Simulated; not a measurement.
## Preparing ScOF (P2_1/c) as a host crystal

Aim: the runs on the perfect crystal ScOF (P2_1/c) that a defect calculation needs first.

Calculated with an electronic-structure code; plane-wave PAW DFT, PBEsol; single point of the host's primitive cell on a dense mesh, in the first sound run; inputs show where later runs differ.

This is a report of a sequence of runs, with most program output left out.

## (1) The structure

The structure is monoclinic, space group P2_1/c (No. 14). The conventional cell has a = 5.154 Å, b = 5.124 Å, c = 5.213 Å, α = 90.00°, β = 99.99°, γ = 90.00°. Nearest to Sc lie 4 O at 2.06 to 2.12 Å and 3 F at 2.12 to 2.26 Å. Nearest to O lie 4 Sc at 2.06 to 2.12 Å. F has 3 Sc at 2.12 to 2.26 Å nearest. Farther neighbours and most contacts between anions are not listed.

## (2) Primitive cell on a dense mesh

A dense mesh gives the host's converged energy, against which the supercell's sampling is tested.

File dense/input.yaml:

```yaml
crystal:
  lattice:
    - [5.1537628936, 0.0, -0.005580872]
    - [0.0, 5.1244897808, 0.0]
    - [-0.899249505, 0.0, 5.1352937698]
  atoms:
    - { symbol: Sc, position: [0.69172872, 0.472020584, 0.288034661] }
    - { symbol: Sc, position: [0.30827128, 0.972020584, 0.211965339] }
    - { symbol: Sc, position: [0.30827128, 0.527979416, 0.711965339] }
    - { symbol: Sc, position: [0.69172872, 0.027979416, 0.788034661] }
    - { symbol: O, position: [0.5437008799, 0.7462066387, 0.0119435432] }
    - { symbol: O, position: [0.4562991201, 0.2462066387, 0.4880564568] }
    - { symbol: O, position: [0.4562991201, 0.2537933613, 0.9880564568] }
    - { symbol: O, position: [0.5437008799, 0.7537933613, 0.5119435432] }
    - { symbol: F, position: [0.9427333576, 0.3272621715, 0.659059923] }
    - { symbol: F, position: [0.0572666424, 0.8272621715, 0.840940077] }
    - { symbol: F, position: [0.0572666424, 0.6727378285, 0.340940077] }
    - { symbol: F, position: [0.9427333576, 0.1727378285, 0.159059923] }
basis:
  ecutwfc: 420
  xc_grid: 2
hamiltonian:
  xc: pbesol
kpoints:
  mp_grid: { grid: [6, 6, 6] }
scf:
  occupations: { method: fermi_dirac, width: 0.01 }
  max_iter: 80
```

On the command line:

```sh
> dft run input.yaml --threads 4 --pin off --max-ram 7536MiB --backend cpu --events-out ev --progress --plain --runs-dir out
```

Elapsed: 4.3 s, on 4 threads of Intel Xeon 6975P-C (Granite Rapids), shared host; peak memory 0.84 GiB; 16 s of CPU time.

## (3) Self-consistent run

This step: plane-wave PAW DFT, PBEsol; single point of the defect-free supercell, a test of its k-points.

System of this step: ScOF (P2_1/c). The cell holds 96 atoms: 32 Sc, 32 O and 32 F. Its edges and angles: a = 10.308 Å, b = 11.472 Å, c = 10.427 Å, α = 94.5°, β = 100.0°, γ = 63.3°.

File pristine.sampling/input.yaml:

```yaml
crystal:
  lattice:
    - [10.3075257872, 0.0, -0.011161744]
    - [5.1537628936, 10.2489795616, -0.005580872]
    - [-1.79849901, 0.0, 10.2705875396]
  atoms:
    - { symbol: Sc, position: [0.227859214, 0.236010292, 0.1440173305] }
    - { symbol: Sc, position: [0.477859214, 0.736010292, 0.1440173305] }
    - { symbol: Sc, position: [0.161130494, 0.986010292, 0.1059826695] }
    - { symbol: Sc, position: [0.411130494, 0.486010292, 0.1059826695] }
    - { symbol: Sc, position: [0.022140786, 0.263989708, 0.3559826695] }
    - { symbol: Sc, position: [0.272140786, 0.763989708, 0.3559826695] }
    - { symbol: Sc, position: [0.088869506, 0.513989708, 0.3940173305] }
    - { symbol: Sc, position: [0.338869506, 0.013989708, 0.3940173305] }
    - { symbol: O, position: [0.0852987803, 0.3731033193, 0.0059717716] }
    - { symbol: O, position: [0.3352987803, 0.8731033193, 0.0059717716] }
    - { symbol: O, position: [0.1665979004, 0.1231033193, 0.2440282284] }
    - { symbol: O, position: [0.4165979004, 0.6231033193, 0.2440282284] }
    - { symbol: O, position: [0.1647012197, 0.1268966807, 0.4940282284] }
    - { symbol: O, position: [0.4147012197, 0.6268966807, 0.4940282284] }
    - { symbol: O, position: [0.0834020996, 0.3768966807, 0.2559717716] }
    - { symbol: O, position: [0.3334020996, 0.8768966807, 0.2559717716] }
    - { symbol: F, position: [0.139551136, 0.6636310858, 0.3295299615] }
    - { symbol: F, position: [0.389551136, 0.1636310858, 0.3295299615] }
    - { symbol: F, position: [0.0718177783, 0.9136310858, 0.4204700385] }
    - { symbol: F, position: [0.3218177783, 0.4136310858, 0.4204700385] }
    - { symbol: F, position: [0.110448864, 0.8363689142, 0.1704700385] }
    - { symbol: F, position: [0.360448864, 0.3363689142, 0.1704700385] }
    - { symbol: F, position: [0.1781822217, 0.5863689142, 0.0795299615] }
    - { symbol: F, position: [0.4281822217, 0.0863689142, 0.0795299615] }
    - { symbol: Sc, position: [0.227859214, 0.236010292, 0.6440173305] }
    - { symbol: Sc, position: [0.477859214, 0.736010292, 0.6440173305] }
    - { symbol: Sc, position: [0.161130494, 0.986010292, 0.6059826695] }
    - { symbol: Sc, position: [0.411130494, 0.486010292, 0.6059826695] }
    - { symbol: Sc, position: [0.022140786, 0.263989708, 0.8559826695] }
    - { symbol: Sc, position: [0.272140786, 0.763989708, 0.8559826695] }
[... 60 atom lines left out ...]
    - { symbol: F, position: [0.5718177783, 0.9136310858, 0.9204700385] }
    - { symbol: F, position: [0.8218177783, 0.4136310858, 0.9204700385] }
    - { symbol: F, position: [0.610448864, 0.8363689142, 0.6704700385] }
    - { symbol: F, position: [0.860448864, 0.3363689142, 0.6704700385] }
    - { symbol: F, position: [0.6781822217, 0.5863689142, 0.5795299615] }
    - { symbol: F, position: [0.9281822217, 0.0863689142, 0.5795299615] }
basis:
  ecutwfc: 420
  xc_grid: 2
hamiltonian:
  xc: pbesol
kpoints:
  mp_grid: { grid: [1, 1, 1] }
scf:
  occupations: { method: fermi_dirac, width: 0.01 }
  max_iter: 80
```

Wall time 5.2 s (4 threads); peak memory 1.7 GiB; 19 s of CPU time.

Numbers from this step:

```yaml
energy_over_dense_mesh: 0.002170 eV/atom
```

## (4) Defect free supercell relaxed from its symmetric sites

This cell, the one that will hold the defects, is built from the relaxed host. Its coarser k-points can move the atoms a little, so it is relaxed from the symmetric sites, as the reference for the test of stability.

This step: plane-wave PAW DFT, PBEsol; relaxation of the defect-free supercell from its symmetric sites.

pristine.symmetric/input.yaml, as its differences from pristine.sampling/input.yaml of step 3:

```diff
@@ -53 +53,12 @@
   max_iter: 80
+output:
+  forces: true
+relax:
+  f_tol: 0.01
+  max_steps: 60
+  escape_saddle: false
+checkpoint:
+  write: "../pristine.symmetric.run"
+  compress: false
+  write_wavefunctions: false
+  write_every: 100000
```

Elapsed: 9.4 s, on 4 threads; peak memory 1.7 GiB.

No atom moved by 0.005 Å in the relaxation.

## (5) Defect free supercell relaxed from displaced atoms

This step: plane-wave PAW DFT, PBEsol; relaxation of the defect-free supercell from random displacements, a test of the host's stability.

pristine.rattled/input.yaml, as its differences from pristine.symmetric/input.yaml of step 4:

```diff
@@ -57,6 +57,6 @@
   f_tol: 0.01
-  max_steps: 60
-  escape_saddle: false
+  max_steps: 120
+  random_displacement: { amplitude: 0.08, seed: 57 }
 checkpoint:
-  write: "../pristine.symmetric.run"
+  write: "../pristine.rattled.run"
   compress: false
```

Wall time 31 s (4 threads); peak memory 1.8 GiB.

The steps of the relaxation:

```csv
step,energy less that of the first step (eV),largest force component (eV/Å)
1,0.0000,1.8926
2,-2.7900,1.3014
3,-3.6708,0.0501
4,-3.6708,0.0498
5,-3.6743,0.0037
6,-3.6743,0.0037
```

The relaxation ends 38 meV an atom lower than the displaced start, with a largest force component of 0.0037 eV/Å.

## (6) What came out

- supercell relaxed in its symmetry less the displaced and relaxed one: 0.000 eV
- energy an atom at the zone centre alone less that on the dense mesh: 0.002 eV

**Reading.** Step 5: The energy fell by 3.674 eV from the randomly displaced start; the atoms end within 0.005 Å of the sites as typed, once the mean shift is taken out. The displaced cell ends within 0.01 eV of the symmetric one relaxed in its symmetry, so no lower structure shows in this supercell. All at zero temperature.

[Logs are printed without paths, hosts, clocks, repeated set-up lines and the standing remarks that a program may print on its own settings, such as how far it seeks lower states.]

[Hosts, paths, dates, database ids (printed as entryN), source tags and the programs' standing remarks are cut or masked in the printed files.]

[Runs of the host that timed out are not shown.]

[For some hosts the program warned that the k-mesh of the response run may be too coarse for force constants and the static dielectric constant; such warnings are not always shown.]
